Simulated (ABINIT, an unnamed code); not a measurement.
## Tb (P6_3/mmc): electron-phonon coupling

Wanted: the coupling constant λ of Tb (P6_3/mmc) at ambient pressure.

Main program and level: ABINIT 10.8.3; DFT PBE, scalar-relativistic, plane waves, PseudoDojo norm-conserving, 4f in core pseudopotentials.

## Step 1: Set-up

The structure is hexagonal, space group P6_3/mmc (No. 194). Conventional cell: a = 3.601 Å, b = 3.601 Å, c = 5.694 Å, α = 90.00°, β = 90.00°, γ = 120.00°. Nearest to Tb lie 12 Tb at 3.53 to 3.60 Å.

## Step 2: A first look

A first run with smearing and empty bands tells whether the crystal has a gap, which decides between fixed occupations and smearing later on.

Contents of probe.abi:

```
# ground state
tolvrs 1.0d-08
prtden 1
prtwf 1

# basis, mesh and filling
ecut 21.0
ngkpt 6 6 4
nshiftk 1
shiftk 0.0 0.0 0.0
istwfk *1
occopt 7
tsmear 0.005
nband 18
nstep 100
diemac 9.0
prtebands 0
prtgsr 0

# cell and atoms
acell 3*1.0 Angstrom
rprim 
    3.601 0.0 0.0
    -1.8005 3.118557479 0.0
    0.0 0.0 5.6936
ntypat 1
znucl 65
natom 2
typat 1 1
xred 
    1/3 2/3 0.25
    2/3 1/3 0.75
pp_dirpath "./pseudo"
pseudos "Tb.upf"
```

On the command line:

```
OMP_NUM_THREADS=1 mpirun -n 16 abinit probe.abi > probe.log
```

Numbers of over 12 decimals in the logs are rounded to 6 here.

probe.abo, the main output file:

```text
[banners, grids, parts of the stress and lines that vanish by symmetry left out]
- input  file    -> probe.abi
- output file    -> probe.abo
- root for input  files -> probei
[...]
Symmetries : space group P6_3/m m c (#194); Bravais hP (primitive hexag.)
[...]
mpw =        2020          nfft =       43200          nkpt =          21
[...]
== DATASET  1 ==================================================================
[...]
-    --> not optimal distribution: autoparal keyword recommended in input file <--
[...]
cutoff_energies: {ecut:  21.0, pawecutdg:  -1.0, }
[...]
ETOT  1  -85.254990183569    -8.525E+01 3.852E-02 4.375E+00
 ETOT  2  -85.290621189081    -3.563E-02 3.821E-03 2.512E-01
 ETOT  3  -85.290699938287    -7.875E-05 1.232E-03 2.136E-03
 ETOT  4  -85.290700415810    -4.775E-07 7.514E-04 2.953E-05
 ETOT  5  -85.290700424637    -8.827E-09 3.088E-04 4.041E-07
 ETOT  6  -85.290700424714    -7.708E-11 2.107E-04 2.637E-09
 At SCF step    6       vres2   =  2.64E-09 < tolvrs=  1.00E-08 =>converged.
[...]
sigma(1 1)=  5.70583265E-06  sigma(3 2)=  0.00000000E+00
  sigma(2 2)=  5.70583277E-06  sigma(3 1)=  0.00000000E+00
  sigma(3 3)=  2.15230888E-05  sigma(2 1)=  0.00000000E+00
[...]
convergence: {deltae: -7.708E-11, res2:  2.637E-09, residm:  2.107E-04, diffor: null, }
etotal    :  -8.52907004E+01
[...]
sigma(1 1)=  5.70583265E-06  sigma(3 2)=  0.00000000E+00
  sigma(2 2)=  5.70583277E-06  sigma(3 1)=  0.00000000E+00
  sigma(3 3)=  2.15230888E-05  sigma(2 1)=  0.00000000E+00
[...]
- sigma(1 1)=  1.67871392E-01  sigma(3 2)=  0.00000000E+00
- sigma(2 2)=  1.67871396E-01  sigma(3 1)=  0.00000000E+00
- sigma(3 3)=  6.33231136E-01  sigma(2 1)=  0.00000000E+00
[...]
fcart      4.9461485982E-30  3.7123582921E-29 -0.0000000000E+00
           strten      5.7058326487E-06  5.7058327701E-06  2.1523088832E-05
================================================================================

[key lines of the parts left out:]
pressure_GPa:  -3.2299E-01
```

Run time: 3.1 s. Hardware: 16 MPI ranks of Arm Neoverse V2, shared host; 48 s of CPU time.

This step gave:

```yaml
volume_per_atom: 31.97 Å³
pressure: -0.3230 GPa
gap_on_the_k_mesh: 0 eV
```

No gap opens on this mesh, so smearing is kept; the printed pressure holds the stress of the finite basis too.

## Step 3: Relaxing the cell and atoms

The harmonic expansion needs vanishing forces, and a free crystal bears no stress, so cell and atoms are brought to rest. Stress is more sensitive to the basis than forces are: the last 3 Ha under the cutoff are smoothed with ecutsm, and the cutoff is raised above that of the later runs.

Contents of relax.abi:

```
# relaxation
ionmov 2
optcell 2
dilatmx 1.08
ntime 40
tolmxf 1.0d-05
tolvrs 1.0d-14
prtwf 0
prtden 0
chksymtnons 0

# basis, mesh and filling
ecut 27.0
ecutsm 3.0
ngkpt 12 12 6
nshiftk 1
shiftk 0.0 0.0 0.0
istwfk *1
occopt 7
tsmear 0.01
nband 18
nstep 100
diemac 1000000.0
prtebands 0
prtgsr 0

# cell and atoms
acell 3*1.0 Angstrom
rprim 
    3.601 0.0 0.0
    -1.8005 3.118557479 0.0
    0.0 0.0 5.6936
ntypat 1
znucl 65
natom 2
typat 1 1
xred 
    1/3 2/3 0.25
    2/3 1/3 0.75
pp_dirpath "./pseudo"
pseudos "Tb.upf"
```

On the command line:

```
OMP_NUM_THREADS=1 mpirun -n 16 abinit relax.abi > relax.log
```

relax.abo, the main output file:

```text
[banners, grids, parts of the stress and lines that vanish by symmetry left out]
- input  file    -> relax.abi
- output file    -> relax.abo
- root for input  files -> relaxi
[...]
Symmetries : space group P6_3/m m c (#194); Bravais hP (primitive hexag.)
[...]
mpw =        3675          nfft =       77760          nkpt =          76
[...]
== DATASET  1 ==================================================================
[...]
cutoff_energies: {ecut:  27.0, pawecutdg:  -1.0, }
[...]
ETOT  1  -85.255932610962    -8.526E+01 4.863E-02 6.022E+00
 ETOT  2  -85.293091597977    -3.716E-02 2.602E-02 8.685E-02
 ETOT  3  -85.293108342485    -1.674E-05 1.097E-03 2.848E-03
 ETOT  4  -85.293108676237    -3.338E-07 9.142E-04 2.932E-05
 ETOT  5  -85.293108679372    -3.135E-09 4.628E-04 5.398E-07
[...]
At SCF step   10       vres2   =  1.69E-16 < tolvrs=  1.00E-14 =>converged.
[...]
sigma(1 1)= -1.39808512E-05  sigma(3 2)=  0.00000000E+00
  sigma(2 2)= -1.39808511E-05  sigma(3 1)=  0.00000000E+00
  sigma(3 3)= -2.74115301E-06  sigma(2 1)=  0.00000000E+00
[...]
convergence: {deltae:  9.237E-13, res2:  1.692E-16, residm:  1.786E-04, diffor: null, }
etotal    :  -8.52931087E+01
[...]
ETOT  1  -85.293111129557    -8.529E+01 8.679E-05 1.780E-02
[...]
At SCF step    8       vres2   =  3.42E-16 < tolvrs=  1.00E-14 =>converged.
[...]
sigma(1 1)= -1.25881212E-05  sigma(3 2)=  0.00000000E+00
  sigma(2 2)= -1.25881211E-05  sigma(3 1)=  0.00000000E+00
  sigma(3 3)= -1.83529630E-06  sigma(2 1)=  0.00000000E+00
[...]
convergence: {deltae:  6.395E-13, res2:  3.421E-16, residm:  5.353E-05, diffor: null, }
etotal    :  -8.52931136E+01
[...]
ETOT  1  -85.292950100844    -8.529E+01 3.591E-05 1.337E+00
[...]
At SCF step    9       vres2   =  3.30E-16 < tolvrs=  1.00E-14 =>converged.
[...]
sigma(1 1)= -6.09395453E-07  sigma(3 2)=  0.00000000E+00
  sigma(2 2)= -6.09395334E-07  sigma(3 1)=  0.00000000E+00
  sigma(3 3)=  5.53086446E-06  sigma(2 1)=  0.00000000E+00
[...]
convergence: {deltae:  4.832E-13, res2:  3.297E-16, residm:  8.078E-06, diffor: null, }
etotal    :  -8.52931342E+01
[...]
ETOT  1  -85.293134464843    -8.529E+01 2.304E-05 6.331E-04
[...]
At SCF step    7       vres2   =  4.51E-15 < tolvrs=  1.00E-14 =>converged.
[...]
sigma(1 1)= -3.88188403E-07  sigma(3 2)=  0.00000000E+00
  sigma(2 2)= -3.88188283E-07  sigma(3 1)=  0.00000000E+00
  sigma(3 3)=  5.29438236E-06  sigma(2 1)=  0.00000000E+00
[...]
convergence: {deltae:  1.904E-12, res2:  4.514E-15, residm:  6.971E-06, diffor: null, }
etotal    :  -8.52931346E+01
[...]
ETOT  1  -85.293119479624    -8.529E+01 3.734E-03 8.679E-02
[...]
At SCF step    8       vres2   =  7.36E-15 < tolvrs=  1.00E-14 =>converged.
[...]
sigma(1 1)=  5.32096767E-07  sigma(3 2)=  0.00000000E+00
  sigma(2 2)=  5.32096887E-07  sigma(3 1)=  0.00000000E+00
  sigma(3 3)=  7.58679324E-07  sigma(2 1)=  0.00000000E+00
[...]
convergence: {deltae: -8.811E-13, res2:  7.355E-15, residm:  5.882E-06, diffor: null, }
etotal    :  -8.52931375E+01
[...]
ETOT  1  -85.293137111989    -8.529E+01 1.407E-03 2.879E-03
[...]
At SCF step    7       vres2   =  7.26E-15 < tolvrs=  1.00E-14 =>converged.
[...]
sigma(1 1)=  1.33303979E-07  sigma(3 2)=  0.00000000E+00
  sigma(2 2)=  1.33304098E-07  sigma(3 1)=  0.00000000E+00
  sigma(3 3)=  1.04792505E-07  sigma(2 1)=  0.00000000E+00
[...]
convergence: {deltae:  1.137E-13, res2:  7.256E-15, residm:  2.247E-06, diffor: null, }
etotal    :  -8.52931375E+01
[...]
ETOT  1  -85.293137492868    -8.529E+01 4.038E-06 1.793E-04
[...]
ETOT  6  -85.293137517155     1.421E-13 1.182E-06 8.694E-14
 ETOT  7  -85.293137517153     1.265E-12 1.590E-06 3.203E-16
 At SCF step    7       vres2   =  3.20E-16 < tolvrs=  1.00E-14 =>converged.
[...]
sigma(1 1)=  2.67847845E-09  sigma(3 2)=  0.00000000E+00
  sigma(2 2)=  2.67859781E-09  sigma(3 1)=  0.00000000E+00
  sigma(3 3)= -1.87168545E-09  sigma(2 1)=  0.00000000E+00
[...]
convergence: {deltae:  1.265E-12, res2:  3.203E-16, residm:  1.590E-06, diffor: null, }
etotal    :  -8.52931375E+01
[...]
At Broyd/MD step   7, gradients are converged :
[...]
sigma(1 1)=  2.67847845E-09  sigma(3 2)=  0.00000000E+00
  sigma(2 2)=  2.67859781E-09  sigma(3 1)=  0.00000000E+00
  sigma(3 3)= -1.87168545E-09  sigma(2 1)=  0.00000000E+00
[...]
- sigma(1 1)=  7.88035568E-05  sigma(3 2)=  0.00000000E+00
- sigma(2 2)=  7.88070685E-05  sigma(3 1)=  0.00000000E+00
- sigma(3 3)= -5.50668872E-05  sigma(2 1)=  0.00000000E+00
[...]
fcart      4.9216048224E-29 -1.7048939214E-29 -0.0000000000E+00
           strten      2.6784784538E-09  2.6785978149E-09 -1.8716854542E-09
================================================================================

[key lines of the parts left out:]
pressure_GPa:  -3.4181E-05
Total energy (etotal) [Ha]= -8.52931375171535E+01
```

Run time: 55 s. Hardware: 16 MPI ranks; 15 min of CPU time.

The steps of the relaxation:

```csv
step,energy less that of the first step (eV),largest force (eV/Å),volume (Å³)
1,0.0000,0.0000,63.94
2,-0.0001,0.0000,64.00
3,-0.0007,0.0000,64.51
4,-0.0007,0.0000,64.51
5,-0.0008,0.0000,64.48
6,-0.0008,0.0000,64.46
7,-0.0008,0.0000,64.45
```

```csv
"conventional cell, symmetrised",before,after,change
a (Å),3.601,3.619,+0.5 %
b (Å),3.601,3.619,+0.5 %
c (Å),5.694,5.682,-0.2 %
volume (Å³/atom),31.97,32.23,+0.8 %
```

Final coordinates:

```
Tb
1.0
     3.61896    0.00000    0.00000
    -1.80948    3.13411    0.00000
     0.00000    0.00000    5.68247
Tb
2
Direct
  0.33333 0.66667 0.25000
  0.66667 0.33333 0.75000
```

Read from the output:

```
volume per atom : 32.23 Å³
pressure        : -3.42e-5 GPa
```

The volume changes by +0.8 % in this run and stands +0.8 % from the first cell.

## Step 4: Ground state

First-order wavefunctions inherit every error of the ground state, hence the very tight tolvrs. Smearing stays on, as the first look found no gap above 0.3 eV.

Contents of gs.abi:

```
# ground state
tolvrs 1.0d-16
prtden 1
prtwf 1

# basis, mesh and filling
ecut 21.0
ngkpt 12 12 6
nshiftk 1
shiftk 0.0 0.0 0.0
istwfk *1
occopt 7
tsmear 0.01
nband 18
nstep 100
diemac 1000000.0
prtebands 0
prtgsr 0

# cell and atoms
acell 3*1.0 Angstrom
rprim 
    3.618957994 0.0 0.0
    -1.809478997 3.134109558 0.0
    0.0 0.0 5.682467122
ntypat 1
znucl 65
natom 2
typat 1 1
xred 
    1/3 2/3 0.25
    2/3 1/3 0.75
pp_dirpath "./pseudo"
pseudos "Tb.upf"
```

On the command line:

```
OMP_NUM_THREADS=1 mpirun -n 16 abinit gs.abi > gs.log
```

gs.abo, the main output file:

```text
[banners, grids, parts of the stress and lines that vanish by symmetry left out]
- input  file    -> gs.abi
- output file    -> gs.abo
- root for input  files -> gsi
[...]
Symmetries : space group P6_3/m m c (#194); Bravais hP (primitive hexag.)
[...]
mpw =        2031          nfft =       43200          nkpt =          76
[...]
== DATASET  1 ==================================================================
[...]
cutoff_energies: {ecut:  21.0, pawecutdg:  -1.0, }
[...]
ETOT  1  -85.260598493973    -8.526E+01 5.624E-02 3.613E+00
 ETOT  2  -85.292321693566    -3.172E-02 7.205E-03 5.506E-02
 ETOT  3  -85.292341172653    -1.948E-05 1.004E-03 1.047E-03
 ETOT  4  -85.292341342270    -1.696E-07 5.502E-04 1.656E-05
 ETOT  5  -85.292341345998    -3.728E-09 7.335E-04 3.491E-07
[...]
ETOT  9  -85.292341346078     7.958E-13 1.275E-04 8.211E-15
 ETOT 10  -85.292341346077     1.705E-13 9.096E-05 6.194E-17
 At SCF step   10       vres2   =  6.19E-17 < tolvrs=  1.00E-16 =>converged.
[...]
sigma(1 1)=  2.12920144E-05  sigma(3 2)=  0.00000000E+00
  sigma(2 2)=  2.12920145E-05  sigma(3 1)=  0.00000000E+00
  sigma(3 3)=  2.10748076E-05  sigma(2 1)=  0.00000000E+00
[...]
convergence: {deltae:  1.705E-13, res2:  6.194E-17, residm:  9.096E-05, diffor: null, }
etotal    :  -8.52923413E+01
[...]
sigma(1 1)=  2.12920144E-05  sigma(3 2)=  0.00000000E+00
  sigma(2 2)=  2.12920145E-05  sigma(3 1)=  0.00000000E+00
  sigma(3 3)=  2.10748076E-05  sigma(2 1)=  0.00000000E+00
[...]
- sigma(1 1)=  6.26432691E-01  sigma(3 2)=  0.00000000E+00
- sigma(2 2)=  6.26432695E-01  sigma(3 1)=  0.00000000E+00
- sigma(3 3)=  6.20042246E-01  sigma(2 1)=  0.00000000E+00
[...]
fcart     -0.0000000000E+00 -0.0000000000E+00 -0.0000000000E+00
           strten      2.1292014403E-05  2.1292014544E-05  2.1074807592E-05
================================================================================

[key lines of the parts left out:]
pressure_GPa:  -6.2430E-01
```

It took 6.9 s on 16 MPI ranks; 1.8 min of CPU time.

Read from the output:

```
pressure : -0.6243 GPa
```

The cell stands at -0.62 GPa: the relaxation ran with a smoothed and higher cutoff, and the difference is a stress of the finite basis.

(Part 1 of 6 ends here.)

[Host names and launcher messages were left out of these logs when they were recorded.]

[Logs are printed without paths, hosts, clocks, repeated set-up lines and the standing remarks that a program may print on its own settings, such as how far it seeks lower states.]

[Hosts, paths, dates, database ids (printed as entryN), source tags and the programs' standing remarks are cut or masked in the printed files.]
